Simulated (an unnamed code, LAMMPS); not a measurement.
**Molecular dynamics of glassy B2O3 (85 atoms)**

Aim: follow glassy B2O3 (85 atoms) for a short time with forces from DFT, then look at structure and electrons in the last frame.

Calculated with the unnamed code; Kohn-Sham DFT, PBE, PAW (set soft_2), plane waves.

**Experiments to compare with.** In-situ synchrotron X-ray diffraction of B2O3 glass under compression gave the average B-O distance from the total correlation function, which stays virtually unchanged from ambient pressure up to 5 GPa (“Nature of Structural Transformations in the B2O3 Glass under High   Pressure”, 2008, arxiv:0805.1828): nearest B–O distance 1.35 Å.

Most raw output is cut from this account.

## Step 1: The structure

The cell holds 85 atoms: 34 B and 51 O. Cell: a = 10.297 Å, b = 10.297 Å, c = 10.297 Å, α = 90.0°, β = 90.0°, γ = 90.0°. 85 atoms (34 B, 51 O) placed at random at 1.8 g/cm³, melted at 3000 K for 20 ps at fixed volume with the Buckingham and Coulomb pair potential of Guillot and Sator (Geochim. Cosmochim. Acta 71, 1249 (2007)) with the boron terms of Wang et al. (J. Non-Cryst. Solids 498, 294 (2018)). Quenched from 3000 K to 300 K at 10 K/ps and fixed volume, held 5 ps.

Limits known from the start: The quench rate of 10 K/ps far exceeds what a furnace or splat quench reaches, so expect more defects and frozen-in strain than in a real sample. The starting topology of bonds comes from the classical model. Only the Γ point is sampled, in a cell whose shortest periodic width is 10 Å.

## Step 2: The classical run that made the cell

A classical potential supplies the starting structure, since it reaches far longer times than DFT.

This step: classical MD, Buckingham and Coulomb pair potential of Guillot and Sator (Geochim. Cosmochim. Acta 71, 1249 (2007)) with the boron terms of Wang et al. (J. Non-Cryst. Solids 498, 294 (2018)) (LAMMPS 22 Jul 2025 - Update 4).

The input, in.lmp:

```
# melt-quench of B34O51
units metal
atom_style charge
boundary p p p
region box block 0 10.2971 0 10.2971 0 10.2971
create_box 2 box
mass 1 10.8100   # B
mass 2 15.9990   # O
create_atoms 1 random 34 137984 NULL overlap 1.5 maxtry 2000
create_atoms 2 random 51 137991 NULL overlap 1.5 maxtry 2000
pair_style buck/coul/long 9.0
pair_coeff * * 0.0 1.0 0.0
pair_coeff 1 2 206941.81 0.124 35.0018   # B-O
pair_coeff 2 2 9022.79 0.265 85.0921   # O-O
pair_coeff 1 1 484.40 0.35 0.0   # B-B
set type 1 charge 1.4175
set type 2 charge -0.945
kspace_style pppm 1.0e-4
neigh_modify delay 0 every 1 check yes
thermo_style custom step time temp pe press density
thermo_modify norm yes
timestep 0.001
thermo 100
min_style cg
minimize 1e-4 1e-4 200 2000
reset_timestep 0
velocity all create 3000 137985 mom yes dist gaussian
fix lim all nve/limit 0.05
fix lan all langevin 3000 3000 0.1 137986 zero yes
thermo 500
run 1000 post no
unfix lim
unfix lan
thermo 3333
fix md all nvt temp 3000 3000 0.1
run 20000 post no
unfix md
thermo 27000
fix md all nvt temp 3000 300 0.1
run 270000 post no
unfix md
thermo 2500
fix md all nvt temp 300 300 0.1
run 5000 post no
unfix md
write_dump all custom glass.dump id type xs ys zs modify sort id
```

Command:

```bash
lmp -in in.lmp -log none -nocite
```

## Step 3: Single point at the start

The forces at the start show how far the geometry lies from a minimum of this functional.

The input, input.yaml:

```yaml
crystal:
  lattice:
    - [10.2971, 0.0, 0.0]
    - [0.0, 10.2971, 0.0]
    - [0.0, 0.0, 10.2971]
  atoms:
    - { symbol: B, position: [0.79601, 0.58666, 0.85421] }
    - { symbol: B, position: [0.26977, 0.79406, 0.38595] }
    - { symbol: B, position: [0.25168, 0.9168, 0.89472] }
    - { symbol: B, position: [0.03225, 0.86432, 0.76776] }
    - { symbol: B, position: [0.90635, 0.75321, 0.56053] }
    - { symbol: B, position: [0.42521, 0.9606, 0.51684] }
    - { symbol: B, position: [0.71257, 0.32957, 0.52085] }
    - { symbol: B, position: [0.07466, 0.39996, 0.19325] }
[... 73 atom lines left out ...]
    - { symbol: O, position: [0.92937, 0.93458, 0.31299] }
    - { symbol: O, position: [0.23326, 0.88219, 0.02652] }
    - { symbol: O, position: [0.60463, 0.89241, 0.7823] }
    - { symbol: O, position: [0.17807, 0.56705, 0.66201] }
kpoints:
  mp_grid: { grid: [1, 1, 1] }
hamiltonian:
  xc: pbe
scf:
  occupations: { method: fixed }
output:
  forces: true
```

Command:

```bash
dft run input.yaml --threads 4 --pin off --max-ram 8192MiB --backend cpu --events-out ev --progress --plain --runs-dir out
```

The job ended after 6.6 s (4 threads of Arm Neoverse V2, shared host; peak memory 1.1 GiB).

Numbers from this run:

```yaml
free_energy: -34301.4896 eV
free_energy_per_atom: -403.5469 eV/atom
scf_cycles: 9
r_m_s_force_component: 0.8924 eV/Å
longest_force: 3.481 eV/Å
fermi_energy: 0.6506 eV
```

The r.m.s. force component of 0.89 eV/Å sets the starting point.

Length of the force by element:

| element | coordination | atoms | mean length of the force (eV/Å) | spread | least | most |
| --- | --- | --- | --- | --- | --- | --- |
| B | all | 34 | 1.78 | 0.784 | 0.613 | 3.48 |
| O | all | 51 | 1.07 | 0.572 | 0.262 | 2.73 |

## Step 4: Dynamics at 600 K

A Nosé–Hoover thermostat steers the temperature while disturbing the dynamics little. The time step is 1.0 fs.

Changes to input.yaml since step 3:

```diff
@@ -15 +15,8 @@
   forces: true
+md:
+  timestep: 1.0
+  n_steps: 488
+  ensemble: nvt_nose_hoover
+  temperature: 600
+  initial_velocities: maxwell_boltzmann
+  seed: 8536
```

Run time: 29 min. Hardware: 4 threads; peak memory 1.1 GiB; 1.9 h of CPU time.

The program notes that it switched symmetry off.

Rows from the run:

| time (fs) | T (K) | potential (meV/atom) | conserved (meV/atom) |
| --- | --- | --- | --- |
| 0.0 | 600 | 0.0 | 0.00 |
| 33.0 | 825 | -28.9 | 0.06 |
| 65.0 | 771 | -27.2 | 0.17 |
| 98.0 | 725 | -32.3 | 0.06 |
| 130.0 | 655 | -30.9 | -0.02 |
| 163.0 | 583 | -24.6 | 0.04 |
| 195.0 | 616 | -30.5 | 0.00 |
| 228.0 | 640 | -35.6 | -0.03 |
| 260.0 | 534 | -23.9 | 0.05 |
| 293.0 | 619 | -36.3 | 0.00 |
| 325.0 | 554 | -30.2 | 0.01 |
| 358.0 | 506 | -26.0 | -0.03 |
| 390.0 | 538 | -30.7 | 0.01 |
| 423.0 | 564 | -34.1 | -0.03 |
| 455.0 | 515 | -26.8 | 0.02 |
| 488.0 | 542 | -27.5 | 0.05 |

Mean square displacement from the first frame to the last: B 0.33 Å², O 0.43 Å².

Mean square displacement against time lag:

| time lag (fs) | B (Å²) | O (Å²) |
| --- | --- | --- |
| 1.0 | 1.3e-4 | 1.0e-4 |
| 11.0 | 0.0117 | 0.0112 |
| 21.0 | 0.0261 | 0.0343 |
| 31.0 | 0.0397 | 0.0644 |
| 51.0 | 0.0665 | 0.134 |
| 61.0 | 0.0890 | 0.172 |
| 71.0 | 0.115 | 0.211 |
| 82.0 | 0.139 | 0.254 |
| 92.0 | 0.159 | 0.289 |
| 102.0 | 0.179 | 0.322 |
| 112.0 | 0.199 | 0.350 |
| 132.0 | 0.236 | 0.400 |
| 142.0 | 0.250 | 0.422 |
| 152.0 | 0.264 | 0.443 |
| 163.0 | 0.280 | 0.464 |
| 173.0 | 0.293 | 0.480 |
| 183.0 | 0.302 | 0.494 |
| 193.0 | 0.309 | 0.506 |
| 213.0 | 0.323 | 0.527 |
| 223.0 | 0.329 | 0.534 |
| 233.0 | 0.332 | 0.538 |
| 244.0 | 0.333 | 0.540 |

Over the second half of 488 fs the temperature averages 572 K with swings of 37 K r.m.s. The conserved energy stays within 0.29 meV/atom, peak to peak. From first frame to last O has the largest mean square displacement, 0.43 Å² at the end; the farthest move is 1.37 Å. The run spans 0.49 ps, too short for its means to be equilibrium values.

## Step 5: Local order late in the run

The g(r) is a mean over the second half; what follows it is taken at the last frame.

Bonds before and after, by the cutoffs listed below:

| pair | bonds before | bonds after | mean before (Å) | mean after (Å) | spread before (Å) | spread after (Å) |
| --- | --- | --- | --- | --- | --- | --- |
| O-B | 102 | 102 | 1.401 | 1.390 | 0.022 | 0.039 |

Density 1.8 g/cm³, 12.84 Å³ an atom.

Mean of 14 frames. Pair distribution functions g(r), in bins of 0.1 Å:

| r (Å) | total | O-O | O-B | B-B |
| --- | --- | --- | --- | --- |
| 1.15 | 0.00 | 0.00 | 0.00 | 0.00 |
| 1.25 | 0.07 | 0.00 | 0.15 | 0.00 |
| 1.35 | 8.25 | 0.00 | 17.20 | 0.00 |
| 1.45 | 4.42 | 0.00 | 9.22 | 0.00 |
| 1.55 | 0.01 | 0.00 | 0.03 | 0.00 |
| 1.65 | 0.00 | 0.00 | 0.00 | 0.00 |
| 1.75 | 0.00 | 0.00 | 0.00 | 0.00 |
| 1.85 | 0.00 | 0.00 | 0.00 | 0.00 |
| 1.95 | 0.00 | 0.00 | 0.00 | 0.00 |
| 2.05 | 0.00 | 0.00 | 0.00 | 0.00 |
| 2.15 | 0.00 | 0.00 | 0.00 | 0.00 |
| 2.25 | 0.38 | 1.03 | 0.01 | 0.00 |
| 2.35 | 2.02 | 5.41 | 0.03 | 0.40 |
| 2.45 | 1.80 | 4.44 | 0.03 | 1.18 |
| 2.55 | 0.84 | 1.04 | 0.04 | 2.83 |
| 2.65 | 0.78 | 0.22 | 0.11 | 4.07 |
| 2.75 | 0.60 | 0.24 | 0.22 | 2.56 |
| 2.85 | 0.38 | 0.42 | 0.41 | 0.21 |
| 2.95 | 0.41 | 0.49 | 0.46 | 0.12 |
| 3.05 | 0.69 | 0.68 | 0.86 | 0.24 |
| 3.15 | 0.83 | 0.76 | 1.06 | 0.33 |
| 3.25 | 0.83 | 0.69 | 1.05 | 0.48 |
| 3.35 | 1.00 | 0.76 | 1.32 | 0.58 |
| 3.45 | 1.16 | 0.72 | 1.64 | 0.72 |
| 3.55 | 1.29 | 0.73 | 1.89 | 0.73 |
| 3.65 | 1.52 | 0.90 | 2.20 | 0.86 |
| 3.75 | 1.45 | 0.83 | 2.05 | 1.04 |
| 3.85 | 1.12 | 0.87 | 1.34 | 1.01 |
| 3.95 | 0.90 | 0.95 | 0.78 | 1.18 |
| 4.05 | 0.91 | 1.07 | 0.74 | 1.03 |
| 4.15 | 0.96 | 1.06 | 0.75 | 1.37 |
| 4.25 | 0.99 | 1.19 | 0.80 | 1.12 |
| 4.35 | 1.10 | 1.35 | 0.82 | 1.34 |
| 4.45 | 1.07 | 1.36 | 0.78 | 1.27 |
| 4.55 | 1.16 | 1.55 | 0.81 | 1.33 |
| 4.65 | 1.08 | 1.45 | 0.83 | 0.98 |
| 4.75 | 1.08 | 1.32 | 0.87 | 1.18 |
| 4.85 | 1.02 | 1.15 | 0.83 | 1.30 |
| 4.95 | 0.96 | 0.86 | 0.96 | 1.20 |
| 5.05 | 0.97 | 0.76 | 1.08 | 1.11 |

Bonds by pair of elements; cutoffs follow the first minimum of g(r), held within bounds set by covalent radii, and pairs that aren't listed don't count as bonded:

| pair A-B | cutoff (Å) | bonds | mean length (Å) | spread (Å) | shortest (Å) | B about A | A about B |
| --- | --- | --- | --- | --- | --- | --- | --- |
| O-B | 1.83 | 102 | 1.39 | 0.039 | 1.31 | 2 | 3 |

How many atoms have how many bonded neighbours:

| element | mean | 2 | 3 |
| --- | --- | --- | --- |
| B | 3 | 0 | 34 |
| O | 2 | 51 | 0 |

Bond angles, per cent of each kind in bins of 5°:

| angle (°) | O-B-O | B-O-B |
| --- | --- | --- |
| 105–110 | 2.9 | 0.0 |
| 110–115 | 20.6 | 0.0 |
| 115–120 | 32.4 | 0.0 |
| 120–125 | 24.5 | 2.0 |
| 125–130 | 13.7 | 7.8 |
| 130–135 | 5.9 | 7.8 |
| 135–140 | 0.0 | 19.6 |
| 140–145 | 0.0 | 11.8 |
| 145–150 | 0.0 | 15.7 |
| 150–155 | 0.0 | 17.6 |
| 155–160 | 0.0 | 9.8 |
| 160–165 | 0.0 | 2.0 |
| 165–170 | 0.0 | 2.0 |
| 170–175 | 0.0 | 2.0 |
| 175–180 | 0.0 | 2.0 |

Bond angles (no mean is given where the spread exceeds 20°):

| angle | count | mean (°) | spread (°) |
| --- | --- | --- | --- |
| O-B-O | 102 | 120 | 5.7 |
| B-O-B | 51 | 145 | 11.7 |

Oxygen atoms by the number of network formers (Si, P, Ge, B, Al, As, Ga) bound to them:

| network formers bound to O | O atoms | per cent |
| --- | --- | --- |
| 0 | 0 | 0 |
| 1 | 0 | 0 |
| 2 | 51 | 100 |

Network units: each former by its oxygen neighbours and how many of them bridge to another former:

| former | O neighbours | bridging O | atoms |
| --- | --- | --- | --- |
| B | 3 | 3 | 34 |

Rings of the network by King's shortest-path rule, up to 12 atoms, one path for each pair of neighbours; H, halogens, alkali and alkaline-earth atoms are left out, and the last column divides by all other atoms, bonded or not:

| ring size (atoms) | rings | per network atom |
| --- | --- | --- |
| 10 | 1 | 0.012 |
| 12 | 1 | 0.012 |

First main peaks of g(r), for some of the pairs, lie near 2.4 Å (O-O), 1.4 Å (O-B) and 2.6 Å (B-B). By these cutoffs all B atoms have 3 and all O atoms have 2 bonded neighbours. The O-B-O angle averages 120° with a spread of 6°. 100 % of the oxygens bridge two formers (B) and 0 % are non-bridging. The commonest B unit has 3 oxygens, 3 of them shared with other formers (34 of 34 atoms). Rings of 10 and 12 atoms are the most common (50 % each of those counted); sizes run from 10 to 12, where the search stops.

## Step 6: Single point at the last frame

The last frame is solved once more, with the analyses that the dynamics left out.

The input, input.yaml:

```yaml
crystal:
  lattice:
    - [10.2971, 0.0, 0.0]
    - [0.0, 10.2971, 0.0]
    - [0.0, 0.0, 10.2971]
  atoms:
    - { symbol: B, position: [0.75742, 0.5611, 0.89803] }
    - { symbol: B, position: [0.28773, 0.8169, 0.39674] }
    - { symbol: B, position: [0.19675, 0.94473, 0.92973] }
    - { symbol: B, position: [0.00884, 0.86031, 0.79201] }
    - { symbol: B, position: [0.86849, 0.7549, 0.60578] }
    - { symbol: B, position: [0.41746, 0.97952, 0.54757] }
    - { symbol: B, position: [0.66916, 0.30313, 0.57576] }
    - { symbol: B, position: [0.13768, 0.42011, 0.16043] }
[... 73 atom lines left out ...]
    - { symbol: O, position: [0.92889, 0.93136, 0.31513] }
    - { symbol: O, position: [0.18591, 0.89216, 0.05483] }
    - { symbol: O, position: [0.63922, 0.86077, 0.76462] }
    - { symbol: O, position: [0.20654, 0.55179, 0.60226] }
kpoints:
  mp_grid: { grid: [1, 1, 1] }
hamiltonian:
  xc: pbe
scf:
  occupations: { method: fixed }
output:
  forces: true
  stress: true
  populations: true
  dos:
    method: { smearing: { sigma: 0.15 } }
    de: 0.1
    projected: { site_lists: { B: [B], O: [O] } }
  eigenvalues: true
  write_density: true
  write_potential: true
  volumetric_format: npy
```

Wall time 12 s (4 threads); peak memory 1.2 GiB.

The program notes that the exchange-correlation potential is rough where the density is thin.

Read from the output:

```
free energy                                      : -34303.8309 eV
free energy per atom                             : -403.5745 eV/atom
SCF cycles                                       : 9
pressure                                         : -4.706 GPa
r.m.s. force component                           : 1.17 eV/Å
longest force                                    : 4.482 eV/Å
Fermi energy                                     : 0.5875 eV
gap (highest filled to lowest empty level) : 4.627 eV
spilling of the projection                       : 0.009455
```

Length of the force by element:

| element | coordination | atoms | mean length of the force (eV/Å) | spread | least | most |
| --- | --- | --- | --- | --- | --- | --- |
| B | all | 34 | 1.92 | 0.979 | 0.443 | 4.16 |
| O | all | 51 | 1.74 | 0.852 | 0.543 | 4.48 |

Löwdin charges by element (they lack the spilled electrons, 0.045 e an atom on average):

| element | coordination | atoms | mean charge (e) | spread | least | most |
| --- | --- | --- | --- | --- | --- | --- |
| B | all | 34 | 0.682 | 0.0183 | 0.636 | 0.71 |
| O | all | 51 | -0.379 | 0.0187 | -0.439 | -0.335 |

Density of states as counts of states in windows of 1 eV (from the Fermi level), total and the larger projections:

| from (eV) | to (eV) | total | O p | B p | O s |
| --- | --- | --- | --- | --- | --- |
| -18 | -17 | 14.9 | 0.1 | 3.8 | 10.6 |
| -17 | -11 | 0.0 | 0.0 | 0.0 | 0.0 |
| -11 | -10 | 1.5 | 1.1 | 0.1 | 0.0 |
| -10 | -9 | 20.4 | 14.6 | 1.3 | 0.2 |
| -9 | -8 | 19.5 | 13.7 | 2.7 | 0.3 |
| -8 | -7 | 29.2 | 20.0 | 7.0 | 0.3 |
| -7 | -6 | 29.1 | 19.8 | 8.2 | 0.2 |
| -6 | -5 | 5.1 | 3.4 | 1.5 | 0.1 |
| -5 | -4 | 24.1 | 16.8 | 6.3 | 0.7 |
| -4 | -3 | 35.6 | 27.3 | 6.7 | 1.1 |
| -3 | -2 | 46.6 | 40.9 | 3.7 | 1.5 |
| -2 | -1 | 61.7 | 58.7 | 1.6 | 0.8 |
| -1 | 0 | 32.3 | 31.1 | 0.5 | 0.3 |
| 0 | 1 | 1.0 | 0.9 | 0.0 | 0.0 |
| 1 | 4 | 0.0 | 0.0 | 0.0 | 0.0 |
| 4 | 5 | 3.7 | 0.6 | 2.1 | 0.2 |

With fixed occupations the program's Fermi level is the highest filled level; weight inside the gap is the broadening of levels at its edges.

Between -21 and -18 eV lie 87 more states.

The levels nearest the highest filled one (over half full), pooled over k-points and spins:

| level less the highest filled one (eV) | occupation |
| --- | --- |
| -0.444 | 2 |
| -0.403 | 2 |
| -0.390 | 2 |
| -0.307 | 2 |
| -0.219 | 2 |
| 0 | 2 |
| 4.63 | 0 |
| 4.94 | 0 |
| 5.14 | 0 |
| 5.33 | 0 |
| 5.43 | 0 |
| 5.47 | 0 |

(Part 1 of 2 ends here.)

[Logs are printed without paths, hosts, clocks, repeated set-up lines and the standing remarks that a program may print on its own settings, such as how far it seeks lower states.]

[Hosts, paths, dates, database ids (printed as entryN), source tags and the programs' standing remarks are cut or masked in the printed files.]
